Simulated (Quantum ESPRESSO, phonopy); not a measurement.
# LiCl: optical frequency at Gamma without the LO-TO term against V/V0, fitted and tested on a withheld row

The database entry behind the starting cell differs from later determinations by our own check (0.1 to 0.3 % short, probably kX units), so it need not match the best structure at ambient conditions.

System: LiCl, 1 Li and 1 Cl in the cell, space group Fm-3m. Cell as run: a = 3.510, b = 3.510, c = 3.510 Å, angles 60.0, 60.0, 60.0°, 2 atoms. From the study “LiCl (Fm-3m): a volume series of phonon spectra”.

Method: DFT LDA, scalar-relativistic, plane waves, GBRV ultrasoft pseudopotentials (Quantum ESPRESSO 7.5). Settings shared by all rows: cutoff 45 Ry. The supercell is 8.7 Å across at its narrowest and was not tested against a larger one: only its own wavevectors are exact, and acoustic branches between them, with the entropy at low temperature, can be off.

Computed values, one withheld:

| V/V0 | optical frequency at Gamma without the LO-TO term (cm⁻¹) |
| --- | --- |
| 0.97 | 250.88 |
| 0.985 | 240.43 |
| 1 | 230.06 |
| 1.015 | 219.77 |
| 1.03 | 209.69 |
| 1.05 | ? |

**Question.** What optical frequency at Gamma without the LO-TO term should the row at V/V0 = 1.05 hold? Fit a suitable law to the other rows.

**Law.** A mode with a constant Grüneisen parameter γ obeys ln ω = const − γ ln V, a straight line in u = ln(V/1.015). In symbols, ln ω = c0 + c1 u, with optical frequency at Gamma without the LO-TO term in cm⁻¹.

**Fit.** Least squares on 5 rows: the means are -0.0151138 for u and 5.43678 for ln ω; the sums about the means are Sxx = 0.00225132 and Sxy = -0.00672953. So c1 = Sxy/Sxx = -2.9892 and c0 = 5.43678 − c1 × (-0.0151138) = 5.3916.

| V/V0 | u | ln ω | computed | fit | computed − fit |
| --- | --- | --- | --- | --- | --- |
| 0.97 | -0.045348 | 5.5250 | 250.88 | 251.427 | -0.547 |
| 0.985 | -0.030002 | 5.4824 | 240.43 | 240.154 | 0.276 |
| 1 | -0.014889 | 5.4383 | 230.06 | 229.547 | 0.513 |
| 1.015 | 0 | 5.3926 | 219.77 | 219.554 | 0.216 |
| 1.03 | 0.01467 | 5.3456 | 209.69 | 210.135 | -0.445 |

The slope gives γ = −c1 = 2.99: the frequency falls as the cell expands.

**Prediction.** At V/V0 = 1.05, u = 0.033902, the fit gives ln ω = 5.2903, so the law predicts 198.395 cm⁻¹. The computed value is 196.33 cm⁻¹, 2.065 below the prediction (1.0 % of it). The row lies beyond the fitted rows, so this is an extrapolation.

So the prediction fails: the law follows the fitted rows but not this one.

Measured cost of this study's runs, whether or not they are used above (LDA, LiCl, cutoff 45 Ry), on shared hosts:

| program | run | atoms | k-mesh | supercell | hardware | runs | wall time |
| --- | --- | --- | --- | --- | --- | --- | --- |
| Quantum ESPRESSO's pw.x | SCF | 2 | 6×6×6 | – | 8 MPI ranks of Intel Xeon at 2.70GHz | 1 | 2.7 s |
| Quantum ESPRESSO's pw.x | cell relaxation | 2 | 8×8×8 | – | 8 MPI ranks of Intel Xeon at 2.70GHz | 1 | 8.6 s |
| Quantum ESPRESSO's pw.x | SCF | 2 | 8×8×8 | – | 8 MPI ranks of Intel Xeon at 2.70GHz | 6 | 2.9 to 4.1 s each |
| Quantum ESPRESSO's ph.x | phonons by linear response | 2 | 8×8×8 | – | 8 MPI ranks of Intel Xeon at 2.70GHz | 6 | 23 to 39 s each |
| Quantum ESPRESSO's pw.x | SCF | 54 in the unit cell | 2×2×2 | 3×3×3 | 4 MPI ranks of Intel Xeon at 2.70GHz | 7 | 13 to 15 min each |

Each time is that of one step. Some steps read the files of earlier runs, which need not all be listed here.

[Hosts, paths, dates, database ids (printed as entryN), source tags and the programs' standing remarks are cut or masked in the printed files.]

[A step with changed settings may run another functional than the one named; its input shows which.]
